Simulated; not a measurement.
# Angle-resolved view of the (100) face of wurtzite AlN (24-atom slab), part 3 of 3

Aim: the bands that angle-resolved photoemission would see on the (100) face of wurtzite AlN (24-atom slab), and the vacuum level.

DFT, PBEsol, plane-wave PAW, scalar-relativistic; PAW set soft_1.

So far, gap on the k-mesh (eV): step 2 (relaxation) 2.78.

## 3. Layer-resolved bands, DOS and potential (continued)

Shapes are the site's partial DOS without matrix elements, which overweights lines from ligand s bands. Table of intensity by emission energy less the core level's binding energy, zero at the valence-band maximum; read off at these points; 7 of 9 lines; values in % of the unpolarised maximum:

| emission energy less the core level's binding energy (eV) | Al K-beta | Al K-beta, E along x | Al K-beta, E along y | Al K-beta, E along z | Al L2,3 | N K | N K, E along x |
| --- | --- | --- | --- | --- | --- | --- | --- |
| -17.00 | 7.72 | 8.23 | 7.96 | 6.96 | 3.93 | 0.131 | 0.133 |
| -16.50 | 10.9 | 11.5 | 11.2 | 9.84 | 6.21 | 0.152 | 0.152 |
| -16.00 | 16.3 | 17.3 | 16.8 | 14.9 | 11.0 | 0.185 | 0.182 |
| -15.50 | 25.9 | 27.4 | 26.6 | 23.6 | 19.7 | 0.240 | 0.234 |
| -15.00 | 40.4 | 43.1 | 41.3 | 36.9 | 30.4 | 0.323 | 0.312 |
| -14.50 | 58.4 | 63.0 | 59.1 | 53.2 | 38.2 | 0.421 | 0.406 |
| -14.00 | 76.2 | 82.4 | 77.4 | 68.9 | 41.4 | 0.507 | 0.482 |
| -13.50 | 87.9 | 94.5 | 91.4 | 77.8 | 39.6 | 0.557 | 0.508 |
| -13.41 | 88.9 | 95.5 | 92.9 | 78.2 | 38.7 | 0.561 | 0.507 |
| -13.31 | 89.3 | 96.0 | 93.9 | 78.1 | 37.4 | 0.565 | 0.505 |
| -13.21 | 89.2 | 96.0 | 94.3 | 77.4 | 36.0 | 0.568 | 0.501 |
| -13.00 | 87.0 | 94.1 | 92.9 | 74.0 | 32.6 | 0.572 | 0.490 |
| -12.50 | 72.4 | 80.7 | 78.3 | 58.0 | 24.1 | 0.576 | 0.465 |
| -12.00 | 51.0 | 59.5 | 55.1 | 38.4 | 16.0 | 0.538 | 0.446 |
| -11.50 | 31.5 | 37.6 | 33.8 | 23.2 | 9.08 | 0.469 | 0.426 |
| -11.00 | 19.2 | 22.6 | 20.5 | 14.6 | 5.28 | 0.447 | 0.437 |
| -10.50 | 12.9 | 14.8 | 13.6 | 10.2 | 3.61 | 0.477 | 0.484 |
| -10.00 | 9.60 | 10.8 | 10.1 | 7.91 | 2.83 | 0.543 | 0.561 |
| -9.50 | 7.86 | 8.63 | 8.26 | 6.69 | 2.46 | 0.643 | 0.672 |
| -9.00 | 7.01 | 7.54 | 7.34 | 6.15 | 2.35 | 0.790 | 0.829 |
| -8.50 | 6.82 | 7.18 | 7.13 | 6.16 | 2.47 | 1.01 | 1.06 |
| -8.00 | 7.34 | 7.55 | 7.67 | 6.79 | 2.90 | 1.36 | 1.44 |
| -7.50 | 8.97 | 9.02 | 9.44 | 8.45 | 3.94 | 2.00 | 2.13 |
| -7.00 | 13.2 | 12.9 | 14.1 | 12.5 | 6.90 | 3.47 | 3.72 |
| -6.50 | 24.1 | 23.4 | 25.8 | 23.0 | 17.8 | 7.97 | 8.67 |
| -6.00 | 46.5 | 45.5 | 48.2 | 45.7 | 48.5 | 19.5 | 21.6 |
| -5.50 | 71.5 | 69.5 | 73.2 | 71.7 | 87.7 | 35.0 | 37.3 |
| -5.00 | 80.4 | 76.1 | 84.9 | 80.1 | 99.2 | 42.5 | 43.1 |
| -4.50 | 75.3 | 70.4 | 81.1 | 74.5 | 81.4 | 40.6 | 42.5 |
| -4.00 | 72.9 | 68.5 | 76.7 | 73.4 | 61.3 | 39.0 | 41.1 |
| -3.50 | 78.5 | 76.9 | 76.1 | 82.6 | 52.0 | 43.5 | 45.8 |
| -3.00 | 87.8 | 91.8 | 75.2 | 96.3 | 44.8 | 52.7 | 58.4 |
| -2.50 | 96.7 | 106 | 78.7 | 106 | 38.8 | 66.1 | 74.6 |
| -2.31 | 98.7 | 108 | 81.6 | 106 | 36.4 | 71.5 | 79.5 |
| -2.21 | 99.4 | 109 | 83.5 | 106 | 35.2 | 74.4 | 81.7 |
| -2.00 | 100.0 | 107 | 88.0 | 105 | 32.7 | 81.3 | 86.3 |
| -1.61 | 96.9 | 98.7 | 94.1 | 97.9 | 27.7 | 95.3 | 95.1 |
| -1.50 | 94.5 | 94.6 | 93.9 | 94.9 | 25.9 | 98.2 | 96.6 |
| -1.00 | 71.3 | 67.2 | 74.1 | 72.5 | 14.9 | 88.4 | 84.5 |
| -0.50 | 43.5 | 37.9 | 39.5 | 53.1 | 6.40 | 53.2 | 48.3 |
| 0.00 | 28.3 | 20.3 | 20.7 | 44.1 | 3.90 | 33.3 | 19.3 |
| 0.50 | 13.9 | 9.99 | 10.3 | 21.3 | 1.63 | 10.9 | 5.52 |
| 1.00 | 6.40 | 5.46 | 5.45 | 8.31 | 0.826 | 2.65 | 2.09 |

Sums over each group's atoms; left-over states aren't shared out by site. Site centres, by row:

| group | element | shell | occupied states | centre of occupied part (eV) | centre up to the window's top (eV) |
| --- | --- | --- | --- | --- | --- |
| layer 1 | Al | 3s | 0.5851 | -7.149 | -1.677 |
| layer 1 | Al | 3p | 1.266 | -6.703 | 0.2649 |
| layer 1 | N | 2s | 1.423 | -11.33 | -8.662 |
| layer 1 | N | 2p | 4.593 | -1.555 | -1.008 |
| layer 2 | Al | 3s | 0.5551 | -7.233 | -4.902 |
| layer 2 | Al | 3p | 1.381 | -6.818 | -2.097 |
| layer 2 | N | 2s | 1.398 | -12.94 | -9.308 |
| layer 2 | N | 2p | 4.615 | -3.265 | -2.624 |
| layer 3 | Al | 3s | 0.5602 | -7.563 | -4.978 |
| layer 3 | Al | 3p | 1.393 | -7.552 | -1.992 |
| layer 3 | N | 2s | 1.4 | -12.15 | -8.938 |
| layer 3 | N | 2p | 4.604 | -2.519 | -2.079 |
| middle | Al | 3s | 1.122 | -7.435 | -5.024 |
| middle | Al | 3p | 2.761 | -7.4 | -1.956 |
| middle | N | 2s | 2.774 | -12.49 | -9.121 |
| middle | N | 2p | 9.217 | -2.771 | -2.289 |
| other layers | Al | 3s | 3.945 | -7.369 | -4.29 |
| other layers | Al | 3p | 9.568 | -7.235 | -1.537 |
| other layers | N | 2s | 9.773 | -12.35 | -9.049 |
| other layers | N | 2p | 32.24 | -2.651 | -2.13 |

Shapes are the site's partial DOS without matrix elements, which overweights lines from ligand s bands. Emission peaks, by row:

| line | energy (eV) | height (%) |
| --- | --- | --- |
| Al K-beta | -13.28 | 89.4 |
| Al K-beta | -5.03 | 80.42 |
| Al K-beta | -2.03 | 100 |
| Al K-beta, E along x | -13.28 | 96.12 |
| Al K-beta, E along x | -5.08 | 76.39 |
| Al K-beta, E along x | -2.18 | 108.6 |
| Al K-beta, E along y | -13.18 | 94.31 |
| Al K-beta, E along y | -4.93 | 85.09 |
| Al K-beta, E along y | -1.58 | 94.23 |
| Al K-beta, E along z | -13.38 | 78.26 |
| Al K-beta, E along z | -5.08 | 80.23 |
| Al K-beta, E along z | -2.33 | 106.5 |
| Al L2,3 | -13.93 | 41.54 |
| Al L2,3 | -5.08 | 100 |
| N K | -4.93 | 42.67 |
| N K | -1.33 | 100 |
| N K, E along x | -4.88 | 43.28 |
| N K, E along x | -1.43 | 97.01 |
| N K, E along y | -4.93 | 46.92 |
| N K, E along y | -1.28 | 120.2 |
| N K, E along z | -4.88 | 37.84 |
| N K, E along z | -1.48 | 85.13 |
| N K, E along z | -0.1304 | 65.57 |

The spectra weight each projected shell by its atomic cross section (Dirac–Hartree–Slater) and angular factor, for unpolarised light with the analyser at 45° from the beam. Broadening, on top of any smearing of the DOS itself: a Gaussian of 0.3 eV and a Lorentzian of 0.05 eV plus 0.08 times the binding energy (full widths), Fermi edge at 300 K. Each atom is damped by exp[−depth/(λ cos θ)], θ = 30° from the normal, λ from the universal curve. Curves are cut 10 eV under the photon energy, above any shell that the free atom's threshold puts out of reach, or at the lower edge of the window: 11.2 eV at 21.2 eV, 17.2 eV at 60 eV, 17.2 eV at 900 eV, 17.2 eV at 1486.7 eV and 17.2 eV at 5414.7 eV. Dipole terms alone, which is rough above 3 keV; no background, satellites or final-state effects.

Share of each shell in the spectrum's area (%), by photon energy:

| shell | 21.2 eV | 60 eV | 900 eV | 1486.7 eV | 5414.7 eV |
| --- | --- | --- | --- | --- | --- |
| Al 3s | 0.4 | 1.6 | 12.4 | 16.0 | 25.9 |
| Al 3p | 0.5 | 3.3 | 6.1 | 5.2 | 2.7 |
| N 2s | 0.0 | 15.3 | 61.9 | 65.5 | 67.5 |
| N 2p | 99.2 | 79.9 | 19.6 | 13.2 | 3.9 |

Cross sections used, in Mb an electron:

| shell | 21.2 eV | 60 eV | 900 eV | 1486.7 eV | 5414.7 eV |
| --- | --- | --- | --- | --- | --- |
| Al 3s | 0.15 | 0.11 | 0.0011 | 3.5e-4 | 1.3e-5 |
| Al 3p | 0.070 | 0.084 | 1.9e-4 | 4.0e-5 | 4.4e-7 |
| N 2s | - | 0.42 | 0.0022 | 5.8e-4 | 1.4e-5 |
| N 2p | 3.1 | 0.61 | 1.7e-4 | 2.8e-5 | 1.8e-7 |

Regions along c: top from 19.1 to 24.8 Å, middle from 12.0 to 15.4 Å.

States with weight above 0.08 nearest the zero at Y of the zone, within the window kept, -6.3 to 7.1 eV (levels that the program groups as degenerate share a row):

| E (eV) | weight, total | weight, top | weight, middle |
| --- | --- | --- | --- |
| -1.84 | 2.00 | 0.05 | 1.19 |
| -1.78 | 2.00 | 0.10 | 0.50 |
| -1.71 | 2.00 | 0.08 | 0.98 |
| -1.52 | 2.00 | 0.52 | 0.22 |
| -1.50 | 2.00 | 0.08 | 0.28 |
| -1.23 | 2.00 | 0.10 | 0.59 |
| -1.21 | 2.00 | 0.29 | 0.68 |
| -0.97 | 2.00 | 0.09 | 0.92 |
| -0.48 | 2.00 | 0.82 | 0.02 |
| -0.17 | 2.00 | 0.69 | 0.07 |

States with weight above 0.08 nearest the zero at S of the zone, within the window kept, -6.3 to 7.1 eV (levels that the program groups as degenerate share a row):

| E (eV) | weight, total | weight, top | weight, middle |
| --- | --- | --- | --- |
| -2.53 | 2.00 | 0.34 | 0.55 |
| -2.33 | 2.00 | 0.11 | 0.44 |
| -1.88 | 2.00 | 0.30 | 0.56 |
| -1.68 | 2.00 | 0.10 | 0.34 |
| -1.62 | 2.00 | 0.75 | 0.26 |
| -1.40 | 2.00 | 0.16 | 0.62 |
| -1.38 | 2.00 | 0.04 | 0.77 |
| -1.29 | 2.00 | 0.08 | 0.68 |
| -1.13 | 2.00 | 0.81 | 0.05 |
| 0.00 | 2.00 | 0.89 | 0.01 |

The largest force component on a free atom is 0.003 eV/Å, so the atoms are at rest for these settings too.

## 4. Summary of results

| Item | Value |
| --- | --- |
| ionisation potential | 5.72 eV |
| electron affinity (Kohn–Sham) | 2.93 eV |

What this shows: The valence top of the (100) face of wurtzite AlN (24-atom slab) lies 5.72 eV below the vacuum and the lowest empty level 2.93 eV. Only the strongest levels a point were stored, too few to count surface states. At 21.2 eV the valence spectrum has its highest listed peaks within 10.8 eV at 0.1 eV (N 2p), 1.2 eV (N 2p) and 5.0 eV (N 2p). At 1486.7 eV the valence spectrum has its highest listed peaks within 13 eV at 1.3 eV (N 2p), 2.6 eV (mixed, N 2p leading), 3.5 eV (mixed, Al 3s leading) and 5.0 eV (mixed, Al 3s leading), and the deeper N 2s line at 13.1 eV is higher still. The shell named is the one with most of the intensity, cross sections included, not always the one with most states there. In the main run, from 1486.7 eV towards hard X-rays the Al 3s share grows by 10 points, as its cross section falls more slowly with photon energy than those of the shells it gains on. The affinity uses the Kohn–Sham gap, which is too small, so the true affinity is lower and the true ionisation potential usually higher.

Run times and hardware (PBEsol, AlN, 24 atoms, cutoff 420 eV), all on 4 threads of AMD EPYC 9B45 (Zen 5), shared host:

| run | k-mesh | wall time |
| --- | --- | --- |
| relaxation of atoms | 8×4×1 | 21 s |
| SCF, states at listed k-points and DOS | 8×6×1 | 21 s |

[Hosts, paths, dates, database ids (printed as entryN), source tags and the programs' standing remarks are cut or masked in the printed files.]

[Maps of the electrostatic potential energy from the program leave out the sawtooth potential of an applied field or a dipole correction, so their vacuum need not be flat; work functions include it.]
